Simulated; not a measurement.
**Cu_Ga (−1) in a 54-atom cell of GaN (F-43m)**

Wanted: the geometry of Cu_Ga at charge −1 in GaN (F-43m), and the states that it brings. We take a cell of 54 host atoms with 1 Ga taken out and 1 Cu put in.

Calculated with an electronic-structure code; plane-wave PAW DFT, r2SCAN; relaxation and single points of a defect supercell at fixed charge in a uniform background.

## (1) The structure

The cell holds 54 atoms: 26 Ga, 27 N and 1 Cu. Its edges and angles: a = 9.542 Å, b = 9.542 Å, c = 9.542 Å, α = 60.0°, β = 60.0°, γ = 60.0°. It derives from GaN (space group F-43m). Nearest the centre at fractional (0.333, 0.667, 0.667): Cu35 at 0.00 Å, N30 at 1.95 Å, N18 at 1.95 Å, N34 at 1.95 Å, N36 at 1.95 Å, Ga33 at 3.18 Å, Ga17 at 3.18 Å, Ga29 at 3.18 Å. The cell carries charge −1.

As a file:

```xyz
54
Lattice="0.0000 6.7473 6.7473 6.7473 0.0000 6.7473 6.7473 6.7473 0.0000" Properties=species:S:1:pos:R:3 pbc="T T T"
Ga    0.0000    0.0000    0.0000
N     1.1245    1.1245    1.1245
Ga    2.2491    2.2491    0.0000
N     3.3736    3.3736    1.1245
Ga    4.4982    4.4982    0.0000
N     5.6227    5.6227    1.1245
Ga    2.2491    0.0000    2.2491
N     3.3736    1.1245    3.3736
Ga    4.4982    2.2491    2.2491
N     5.6227    3.3736    3.3736
Ga    6.7473    4.4982    2.2491
N     7.8718    5.6227    3.3736
Ga    4.4982    0.0000    4.4982
N     5.6227    1.1245    5.6227
Ga    6.7473    2.2491    4.4982
N     7.8718    3.3736    5.6227
Ga    8.9964    4.4982    4.4982
N    10.1209    5.6227    5.6227
Ga    0.0000    2.2491    2.2491
N     1.1245    3.3736    3.3736
Ga    2.2491    4.4982    2.2491
N     3.3736    5.6227    3.3736
Ga    4.4982    6.7473    2.2491
N     5.6227    7.8718    3.3736
Ga    2.2491    2.2491    4.4982
N     3.3736    3.3736    5.6227
Ga    4.4982    4.4982    4.4982
N     5.6227    5.6227    5.6227
Ga    6.7473    6.7473    4.4982
N     7.8718    7.8718    5.6227
Ga    4.4982    2.2491    6.7473
N     5.6227    3.3736    7.8718
Ga    6.7473    4.4982    6.7473
N     7.8718    5.6227    7.8718
Cu    8.9964    6.7473    6.7473
N    10.1209    7.8718    7.8718
Ga    0.0000    4.4982    4.4982
N     1.1245    5.6227    5.6227
Ga    2.2491    6.7473    4.4982
N     3.3736    7.8718    5.6227
Ga    4.4982    8.9964    4.4982
N     5.6227   10.1209    5.6227
Ga    2.2491    4.4982    6.7473
N     3.3736    5.6227    7.8718
Ga    4.4982    6.7473    6.7473
N     5.6227    7.8718    7.8718
Ga    6.7473    8.9964    6.7473
N     7.8718   10.1209    7.8718
Ga    4.4982    4.4982    8.9964
N     5.6227    5.6227   10.1209
Ga    6.7473    6.7473    8.9964
N     7.8718    7.8718   10.1209
Ga    8.9964    8.9964    8.9964
N    10.1209   10.1209   10.1209
```

Known beforehand: the electronic dielectric constant, 6.00, and the static one, 10.56, computed on the host (DFPT, PBEsol, on the r2SCAN cell), and a cell off the functional's own equilibrium shifts the ionic part.

The cell's shortest repeat is 9.5 Å.

Spin is on, and the cell's moment is fixed at 1 μB.

## (2) Geometry, r2SCAN

Each atom starts 0.05 Å or so off its site in a random direction: a symmetric start keeps its symmetry, and would miss off-centre moves and Jahn–Teller distortions. Forces are taken on a 2×2×2 shifted mesh. The cell holds 1 electron more than the neutral one, with a uniform background that keeps it neutral on the whole. The electron count is odd, so at least one spin is unpaired; this run locks the moment at 1 μB.

Contents of qm1_M1.relax/input.yaml:

```yaml
crystal:
  lattice:
    - [0.0, 6.74729083, 6.74729083]
    - [6.74729083, 0.0, 6.74729083]
    - [6.74729083, 6.74729083, 0.0]
  atoms:
    - { symbol: Ga, position: [0.0, 0.0, 0.0] }
    - { symbol: "N", position: [0.08333333, 0.08333333, 0.08333333] }
    - { symbol: Ga, position: [0.0, 0.0, 0.33333333] }
    - { symbol: "N", position: [0.08333333, 0.08333333, 0.41666667] }
    - { symbol: Ga, position: [0.0, 0.0, 0.66666667] }
    - { symbol: "N", position: [0.08333333, 0.08333333, 0.75] }
    - { symbol: Ga, position: [0.0, 0.33333333, 0.0] }
    - { symbol: "N", position: [0.08333333, 0.41666667, 0.08333333] }
    - { symbol: Ga, position: [0.0, 0.33333333, 0.33333333] }
    - { symbol: "N", position: [0.08333333, 0.41666667, 0.41666667] }
    - { symbol: Ga, position: [0.0, 0.33333333, 0.66666667] }
    - { symbol: "N", position: [0.08333333, 0.41666667, 0.75] }
    - { symbol: Ga, position: [0.0, 0.66666667, 0.0] }
    - { symbol: "N", position: [0.08333333, 0.75, 0.08333333] }
    - { symbol: Ga, position: [0.0, 0.66666667, 0.33333333] }
    - { symbol: "N", position: [0.08333333, 0.75, 0.41666667] }
    - { symbol: Ga, position: [0.0, 0.66666667, 0.66666667] }
    - { symbol: "N", position: [0.08333333, 0.75, 0.75] }
    - { symbol: Ga, position: [0.33333333, 0.0, 0.0] }
    - { symbol: "N", position: [0.41666667, 0.08333333, 0.08333333] }
    - { symbol: Ga, position: [0.33333333, 0.0, 0.33333333] }
    - { symbol: "N", position: [0.41666667, 0.08333333, 0.41666667] }
    - { symbol: Ga, position: [0.33333333, 0.0, 0.66666667] }
    - { symbol: "N", position: [0.41666667, 0.08333333, 0.75] }
    - { symbol: Ga, position: [0.33333333, 0.33333333, 0.0] }
    - { symbol: "N", position: [0.41666667, 0.41666667, 0.08333333] }
    - { symbol: Ga, position: [0.33333333, 0.33333333, 0.33333333] }
    - { symbol: "N", position: [0.41666667, 0.41666667, 0.41666667] }
    - { symbol: Ga, position: [0.33333333, 0.33333333, 0.66666667] }
    - { symbol: "N", position: [0.41666667, 0.41666667, 0.75] }
    - { symbol: Ga, position: [0.33333333, 0.66666667, 0.0] }
    - { symbol: "N", position: [0.41666667, 0.75, 0.08333333] }
    - { symbol: Ga, position: [0.33333333, 0.66666667, 0.33333333] }
    - { symbol: "N", position: [0.41666667, 0.75, 0.41666667] }
    - { symbol: Cu, position: [0.33333333, 0.66666667, 0.66666667], spin: 1.0 }
    - { symbol: "N", position: [0.41666667, 0.75, 0.75] }
    - { symbol: Ga, position: [0.66666667, 0.0, 0.0] }
    - { symbol: "N", position: [0.75, 0.08333333, 0.08333333] }
    - { symbol: Ga, position: [0.66666667, 0.0, 0.33333333] }
    - { symbol: "N", position: [0.75, 0.08333333, 0.41666667] }
    - { symbol: Ga, position: [0.66666667, 0.0, 0.66666667] }
    - { symbol: "N", position: [0.75, 0.08333333, 0.75] }
    - { symbol: Ga, position: [0.66666667, 0.33333333, 0.0] }
    - { symbol: "N", position: [0.75, 0.41666667, 0.08333333] }
    - { symbol: Ga, position: [0.66666667, 0.33333333, 0.33333333] }
    - { symbol: "N", position: [0.75, 0.41666667, 0.41666667] }
    - { symbol: Ga, position: [0.66666667, 0.33333333, 0.66666667] }
    - { symbol: "N", position: [0.75, 0.41666667, 0.75] }
    - { symbol: Ga, position: [0.66666667, 0.66666667, 0.0] }
    - { symbol: "N", position: [0.75, 0.75, 0.08333333] }
    - { symbol: Ga, position: [0.66666667, 0.66666667, 0.33333333] }
    - { symbol: "N", position: [0.75, 0.75, 0.41666667] }
    - { symbol: Ga, position: [0.66666667, 0.66666667, 0.66666667] }
    - { symbol: "N", position: [0.75, 0.75, 0.75] }
  host:
    repeats: [3, 3, 3]
    atoms:
      - { symbol: Ga, position: [0.0, 0.0, 0.0] }
      - { symbol: "N", position: [0.25, 0.25, 0.25] }
total_charge: -1
basis:
  ecutwfc: 500
  xc_grid: 2
hamiltonian:
  xc: r2scan
  pseudopotentials: { kind: paw, paw: { folder: soft_1 } }
kpoints:
  mp_grid: { grid: [2, 2, 2], shift: [0.5, 0.5, 0.5] }
magnetization:
  spin_polarized: true
  initial_magnetization: 1
  spin_locking: { lock_magnetization: hard }
scf:
  occupations: { method: fixed }
  max_iter: 60
output:
  forces: true
  charged_corrections:
    epsilon: 6.0
    static_epsilon: 10.56
    defect_position: [0.333333, 0.666667, 0.666667]
relax:
  f_tol: 0.02
  max_steps: 80
  random_displacement: { amplitude: 0.05, seed: 1759 }
checkpoint:
  write: "../qm1_M1.relax.run"
  compress: false
  write_wavefunctions: true
  write_every: 100000
```

Command:

```bash
$ dft run input.yaml --threads 4 --pin off --max-ram 15073MiB --backend cpu --events-out ev --progress --plain --runs-dir out
```

Numbers of over 12 decimals in the logs are rounded to 6 here.

What it wrote:

```text
[... repeated set-up lines and file paths are left out, and long positions are rounded to six places ...]
Warning: This run holds its total moment fixed (magnetization.spin_locking.lock_magnetization: hard) and mixes its density by anderson or broyden (scf.mixing.algorithm, typed or taken by auto). [...]
Engine: dft, aarch64-unknown-linux-gnu
Pseudopotentials: kind: paw
Pseudopotential: Ga, paw, valence charge 13, recommended cutoff 500 eV (meta_gga), soft_1/Ga.paw
Pseudopotential: N, paw, valence charge 5, recommended cutoff 500 eV (meta_gga), soft_1/N.paw
Pseudopotential: Cu, paw, valence charge 19, recommended cutoff 500 eV (meta_gga), soft_1/Cu.paw
Functional definition: r2SCAN
  parameter k0 = 0.174
  parameter k1 = 0.065
  parameter a1 = 4.9479
  exchange = r2scan_x(k0 = k0, k1 = k1, a1 = a1)
  correlation = r2scan_c
Crystal: 54 atoms, lattice volume = 614.353 Å³
Basis set: ecut = 500 eV, 15593 PW (Γ), exchange–correlation on 144×144×144 points (8 copies of the dense FFT grid, shifted against one another)
Bands: 301, of which v1, the nominal top of the filled ones, is band 247 counted from 1 (246 counted from 0)
Symmetry: 1 space group operations
k-points: 4 of 8 (time reversal used)
Non-local potential: Ga, projectors of the file, l = 0: 2, l = 1: 2, l = 2: 3, l = 3: 1
Non-local potential: N, projectors of the file, l = 0: 2, l = 1: 2, l = 2: 1
Non-local potential: Cu, projectors of the file, l = 0: 3, l = 1: 2, l = 2: 3, l = 3: 1
PAW form: soft (Blöchl's): semilocal exchange-correlation on the pseudo side does not see the compensation charge
PAW frozen core: Ga, regenerated for the run's functional (the file was generated under x = pbe(κ = 0.804, μ = 0.219515), c = pbe(β = 0.066725))
PAW frozen core: N, regenerated for the run's functional (the file was generated under x = pbe(κ = 0.804, μ = 0.219515), c = pbe(β = 0.066725))
PAW frozen core: Cu, regenerated for the run's functional (the file was generated under x = pbe(κ = 0.804, μ = 0.219515), c = pbe(β = 0.066725))
PAW one-centre angular grid: Ga, 590 points (default); XC on 160 Gauss nodes
PAW one-centre angular grid: N, 302 points (default); XC on 160 Gauss nodes
PAW one-centre angular grid: Cu, 590 points (default); XC on 160 Gauss nodes
Initial density: superposition of atomic densities (chi_scale 0.1, normalization cell, long waves kept (reshape's long-wave potential 0.04 eV rms))
Starting moments: Σ|m| = 1 μB on 1 of 54 sites
Initial wavefunctions: pseudopotential atomic-orbital guess
Functional: x = r2scan, c = r2scan; τ floored in thin density (d = 2e-4 eV/Å³)
SCF iter   1: F=—  HF=-115598.696784 eV  |F-HF|=—  |Δ(HF+E_count)|=         —  Δρ=6.04e-2 (↑5.84e-2 ↓6.04e-2)  dr2=7.30e1  dr2_τ=1.99e0  dr2_m=1.24e-1  M=1.000 μB ∫|m|=1.433 μB  β_m=1.20  ethr=3.10e-3  ⟨swp⟩=4.0  Hψ=6386  notcnv=0  defer=415
preconditioner: auto → Resta (q_TF=auto, 2.630 Å⁻¹)  ε∞=4.6  [insulator: Δε(μ)=0.018 eV  Ē_g=17.387 eV  n_scr=168 (ndim 8)  ℏωp=33.0 eV  f_vac=0.000  ε∞_Penn≈4.6]
spin=Collinear: Resta preconditioning applied to the charge; magnetization (m = ρ↑ − ρ↓) channel mixes plain (no charge-response kernel on spin).
SCF iter   2: F=—  HF=-115588.426662 eV  |F-HF|=—  |Δ(HF+E_count)|=    1.03e1  Δρ=3.88e-2 (↑3.53e-2 ↓3.88e-2)  dr2=2.27e1  dr2_τ=1.12e-1  dr2_m=7.06e-1  M=1.000 μB ∫|m|=1.096 μB  β_m=1.20  ethr=3.10e-3  ⟨swp⟩=3.0  Hψ=4651  notcnv=0  defer=406  κ⁻¹=1.0e0(r=1)
SCF iter   3: F=—  HF=-115586.312475 eV  |F-HF|=—  |Δ(HF+E_count)|=    2.11e0  Δρ=2.66e-2 (↑2.16e-2 ↓2.66e-2)  dr2=7.95e0  dr2_τ=3.31e-2  dr2_m=4.49e-1  M=1.000 μB ∫|m|=1.204 μB  β_m=1.20  ethr=3.10e-3  ⟨swp⟩=2.5  Hψ=4637  notcnv=0  defer=411  κ⁻¹=3.1e-1(r=2)
SCF iter   4: F=—  HF=-115587.005381 eV  |F-HF|=—  |Δ(HF+E_count)|=   6.93e-1  Δρ=1.25e-2 (↑1.25e-2 ↓1.20e-2)  dr2=1.94e0  dr2_τ=1.68e-2  dr2_m=1.06e-2  M=1.000 μB ∫|m|=1.185 μB  β_m=1.20  ethr=1.61e-3  ⟨swp⟩=2.0  Hψ=3780  notcnv=0  defer=413  κ⁻¹=3.0e-2(r=3)
SCF iter   5: F=—  HF=-115587.099231 eV  |F-HF|=—  |Δ(HF+E_count)|=   9.39e-2  Δρ=6.65e-3 (↑6.32e-3 ↓6.65e-3)  dr2=6.05e-1  dr2_τ=5.93e-3  dr2_m=2.36e-3  M=1.000 μB ∫|m|=1.143 μB  β_m=1.20  ethr=3.93e-4  ⟨swp⟩=2.0  Hψ=4318  notcnv=0  defer=419  κ⁻¹=8.1e-3(r=4)
SCF iter   6: F=—  HF=-115587.095063 eV  |F-HF|=—  |Δ(HF+E_count)|=   4.17e-3  Δρ=1.89e-3 (↑1.82e-3 ↓1.89e-3)  dr2=5.13e-2  dr2_τ=4.17e-4  dr2_m=7.67e-4  M=1.000 μB ∫|m|=1.136 μB  β_m=1.20  ethr=1.23e-4  ⟨swp⟩=2.8  Hψ=3714  notcnv=0  defer=419  κ⁻¹=8.3e-4(r=5)
SCF iter   7: F=—  HF=-115587.115252 eV  |F-HF|=—  |Δ(HF+E_count)|=   2.02e-2  Δρ=1.41e-3 (↑1.41e-3 ↓1.41e-3)  dr2=2.11e-2  dr2_τ=1.39e-4  dr2_m=6.76e-5  M=1.000 μB ∫|m|=1.138 μB  β_m=1.20  ethr=1.04e-5  ⟨swp⟩=2.0  Hψ=4155  notcnv=0  defer=420  κ⁻¹=9.4e-5(r=6)
SCF iter   8: F=—  HF=-115587.130454 eV  |F-HF|=—  |Δ(HF+E_count)|=   1.52e-2  Δρ=5.17e-4 (↑4.90e-4 ↓5.17e-4)  dr2=2.57e-3  dr2_τ=1.95e-5  dr2_m=1.12e-4  M=1.000 μB ∫|m|=1.138 μB  β_m=1.20  ethr=4.27e-6  ⟨swp⟩=2.0  Hψ=3879  notcnv=0  defer=420  κ⁻¹=3.8e-5(r=7)
SCF iter   9: F=—  HF=-115587.131457 eV  |F-HF|=—  |Δ(HF+E_count)|=   1.00e-3  Δρ=3.69e-4 (↑2.16e-4 ↓3.69e-4)  dr2=1.11e-3  dr2_τ=5.10e-6  dr2_m=5.39e-5  M=1.000 μB ∫|m|=1.138 μB  β_m=1.20  ethr=5.21e-7  ⟨swp⟩=2.0  Hψ=3940  notcnv=0  defer=420  κ⁻¹=6.2e-6(r=8)
[...]
relax step  11: F+E_penalty+E_count = -115588.68832267 eV  Δ(F+E_penalty+E_count) = -6.193e-6 eV  max|allowed force component| = 2.535e-3 eV/Å  Δτ_max = 0.0015 Å  (8 SCF iters, accepted)
NSCF: frozen V_eff on 4 k-points
the band table was solved once a step of the walk had ended and its energy, with any forces and stress, was formed, with the checks that follow a solve (9360 applications of the Hamiltonian). They found nothing against the state; [...]
iter 1 solved again at ethr=1.46e-11 eV; its pass at ethr=3.10e-3 eV (dr2=7.19e-8 eV) is discarded
SCF iter   1: F=—  HF=-115588.688323 eV  |F-HF|=—  |Δ(HF+E_count)|=         —  Δρ=2.39e-6 (↑2.24e-6 ↓2.39e-6)  dr2=7.19e-8  dr2_τ=4.71e-10  dr2_m=9.00e-10  M=1.000 μB ∫|m|=1.134 μB  β_m=1.20  ethr=1.46e-11  ⟨swp⟩=1.0  Hψ=6712  notcnv=0
SCF iter   2: F=-115588.688323 eV  HF=-115588.688323 eV  |F-HF|=5.28e-8  |Δ(HF+E_count)|=   5.12e-8  Δρ=1.95e-6 (↑1.73e-6 ↓1.95e-6)  dr2=4.67e-8  dr2_τ=2.30e-10  dr2_m=1.41e-10  M=1.000 μB ∫|m|=1.134 μB  ethr=1.46e-11  ⟨swp⟩=3.0  Hψ=6381  notcnv=0
SCF 12 converged in 2 iterations: F = -115588.688323 eV  dr2 = 4.67e-8
NSCF: frozen V_eff on 4 k-points
the band table was solved once a step of the walk had ended and its energy, with any forces and stress, was formed, with the checks that follow a solve (7265 applications of the Hamiltonian). They found nothing against the state; [...]
SCF converged after 2 iterations
Stability not checked: this state was not tested for a lower state beside it, because the mixer in use, unlike msr1, does not test its closes by its own steps (another_mixer; see scf.mixing.algorithm and scf.lower_state_search)
Magnetization: 1.0000 μB (247.0000 up, 246.0000 down)
Absolute magnetization: 1.1325 μB (∫|ρ↑−ρ↓|, with the PAW one-centre terms)
Spin contamination: 0.0038 ħ² per cell (⟨S²⟩ above its minimum at these occupations)
Per-site moments (μB) at R_I (Å): [(1.707047937224828e-5, 0.802597), (0.000147442, 0.804466), (6.604225980372282e-6, 0.802834), [... 51 left out ...]
Free energy (F): -115588.688323 eV
Harris-Foulkes:  -115588.688323 eV  (|F-HF|=5.28e-8)
Internal energy: -115588.688323 eV  (E = F + TS)
E sigma→0 (E₀):  -115588.688323 eV
Fermi energy:    10.511400 (↑ 10.215382, ↓ 10.511400) eV
--- Per-component energies (eV) ---
  E_band       = -880.178783
  E_kinetic    = 6651.570058
  E_local      = -42569.272563  (includes V_loc(G=0)·N_el)
  E_nonlocal   = -448.573761
  E_hartree    = 25827.033556
  E_xc         = -3143.171767
  E_vxc        = -3828.560778  (∫ρ·V_xc dr)
  E_paw        = -57632.352016  (= ΣΔE_a)
  E_vpaw       = -12549.367707  (= ΣTr[D̂ρ^β])
  E_aug_tail   = 0.000905  (compensation charges beyond the density's cutoff)
  E_vtau       = 209.957586  (kinetic-family band-sum trace: ∫τ·v_τ [+ j·A + Jᵃ·Aᵃ] dr)
  E_ewald      = -44255.843681
  E_core_change = -18.079055  (= ΣΔE_core)
  E_smearing   = -0.000000  (= −TS)
  E_closure    = -0.000000  (closes the sum)
  E_deformation_potential = -18.023681  (in the stress; not in F)
  Σ components = -115588.688323   (vs F -115588.688323, Δ=0.00e0)
--- Forces (eV/Å), atoms counted from 1 ---
  atom   1  Ga     0.00079693    -0.00059442     0.00034651
  atom   2  N      0.00038251     0.00029100     0.00006025
  [... 14 atoms left out ...]
  atom  17  Ga     0.00107202     0.00049965    -0.00125808
  atom  18  N      0.00003992     0.00151540    -0.00055230
  [... 6 atoms left out ...]
  atom  25  Ga    -0.00054403    -0.00107198    -0.00097499
  [... 3 atoms left out ...]
  atom  29  Ga     0.00122696     0.00073047     0.00086285
  atom  30  N     -0.00058589    -0.00208299    -0.00163165
  [... 2 atoms left out ...]
  atom  33  Ga    -0.00035988     0.00088529     0.00086445
  atom  34  N     -0.00012109     0.00064184    -0.00187368
  atom  35  Cu    -0.00244125    -0.00152628     0.00128644
  atom  36  N      0.00228526    -0.00012824     0.00005745
  [... 10 atoms left out ...]
  atom  47  Ga    -0.00085911    -0.00106235    -0.00051351
  [... 7 atoms left out ...]
  max |Σ_I F_I| component: 6.79e-3 eV/Å
--- Charged-cell corrections in eV (Makov–Payne, q = -1.000 e, ε = 10.560) ---
  F (periodic)     = -115588.688323  (uncorrected; the corrections below are reported, never added to it)
  E_corr1          = +0.231646  (monopole, q²α_M/2εL)
  F Makov-Payne    = -115588.456677  (F + E_corr1; no measured alignment; for a localised charge, not one spread in a band: unchecked)
  no potential alignment in this run, which stands beside a crystal: run the host's input off dft write-host-input, and read the two finished runs by dft place-levels (neither reads a slab, a wire or a sheet, whose cell leaves a vacuum)
--- Band table (eV; the first three rows and the last of 8) ---
  k-point 0 ↑: bands = ["-106.0857", "-62.4815", "-61.9741", "-61.2137", [... 293 left out ...] "18.9207", "18.9664", "19.3351", "20.1318"]
  k-point 1 ↑: bands = ["-106.0857", "-62.4815", "-61.9741", "-61.2137", [... 293 left out ...] "18.5141", "19.0696", "19.2948", "19.4824"]
  [... further k-points left out ...]
--- Relaxed structure (11 steps of the walk, 10 accepted, 0 SCFs on fresh bases) ---
  F+E_penalty+E_count = -115588.68832267 eV   max|allowed force component| = 2.535e-3 eV/Å
  atoms:
    - { symbol: Ga, position: [9.987792584912383e-5, -0.001003, 8.01541321728886e-5] }
    - { symbol: N, position: [0.083317, 0.082742, 0.083489] }
    [... 14 atoms left out ...]
    - { symbol: Ga, position: [0.001471, 0.666788, 0.666514] }
    - { symbol: N, position: [0.077942, 0.754016, 0.749416] }
    [... 6 atoms left out ...]
    - { symbol: Ga, position: [0.335254, 0.333189, -0.002725] }
    [... 3 atoms left out ...]
    - { symbol: Ga, position: [0.335175, 0.333192, 0.667967] }
    - { symbol: N, position: [0.420892, 0.406363, 0.753196] }
    [... 2 atoms left out ...]
    - { symbol: Ga, position: [0.332889, 0.665989, 0.334144] }
    - { symbol: N, position: [0.415065, 0.752010, 0.409824] }
    - { symbol: Cu, position: [0.331118, 0.667204, 0.666741] }
    - { symbol: N, position: [0.417346, 0.751353, 0.756158] }
    [... 10 atoms left out ...]
    - { symbol: Ga, position: [0.664586, 0.332720, 0.668251] }
    [... 7 atoms left out ...]
```

Wall time 29 min (4 threads of Arm Neoverse V2, shared host); peak memory 6.2 GiB; 1.9 h of CPU time.

The steps of the relaxation:

```csv
step,energy less that of the first step (eV),largest force component (eV/Å)
1,0.0000,1.7134
2,-1.1616,0.9070
3,-1.5468,0.2266
4,-1.5398,0.3411
5,-1.5560,0.0351
6,-1.5562,0.0132
7,-1.5563,0.0072
8,-1.5563,0.0098
9,-1.5564,0.0119
10,-1.5564,0.0056
11,-1.5564,0.0025
```

Relaxation step 4 was tried and not accepted.

The atoms that moved most (Å, from the sites as typed, ahead of the random displacement, the mean shift of all atoms taken out):

```csv
atom,dx,dy,dz,length
N30,-0.046,0.049,-0.033,0.075
N36,0.053,0.045,0.022,0.073
N34,-0.030,-0.058,0.011,0.066
N18,0.025,-0.041,-0.001,0.048
Ga51,0.017,-0.017,-0.026,0.035
Ga53,0.018,-0.010,-0.023,0.031
Ga29,0.010,0.020,0.019,0.030
Ga13,-0.015,-0.007,0.023,0.029
```

The largest force component ends at 0.0025 eV/Å, within the tolerance of 0.02 eV/Å. The energy fell by 1.56 eV, counted from the randomly displaced start.

Neighbours of Cu35 at the end:

| atom | distance (Å) |
| --- | --- |
| N18 | 1.973 |
| N34 | 2.002 |
| N36 | 2.024 |
| N30 | 2.032 |
| Ga13 | 3.147 |
| Ga17 | 3.149 |
| Ga21 | 3.156 |
| Ga51 | 3.157 |
| Ga23 | 3.158 |
| Ga5 | 3.160 |
| Ga29 | 3.162 |
| Ga53 | 3.170 |
| Ga25 | 3.171 |
| Ga33 | 3.171 |
| Ga31 | 3.182 |
| Ga47 | 3.187 |

[end of part 1 of 2]

[Logs are printed without paths, hosts, clocks, repeated set-up lines and the standing remarks that a program may print on its own settings, such as how far it seeks lower states.]

[Hosts, paths, dates, database ids (printed as entryN), source tags and the programs' standing remarks are cut or masked in the printed files.]

[A defect's name tells the site on which it was built; relaxed atoms can leave that site.]

[For some hosts the program warned that the k-mesh of the response run may be too coarse for force constants and the static dielectric constant; such warnings are not shown here.]
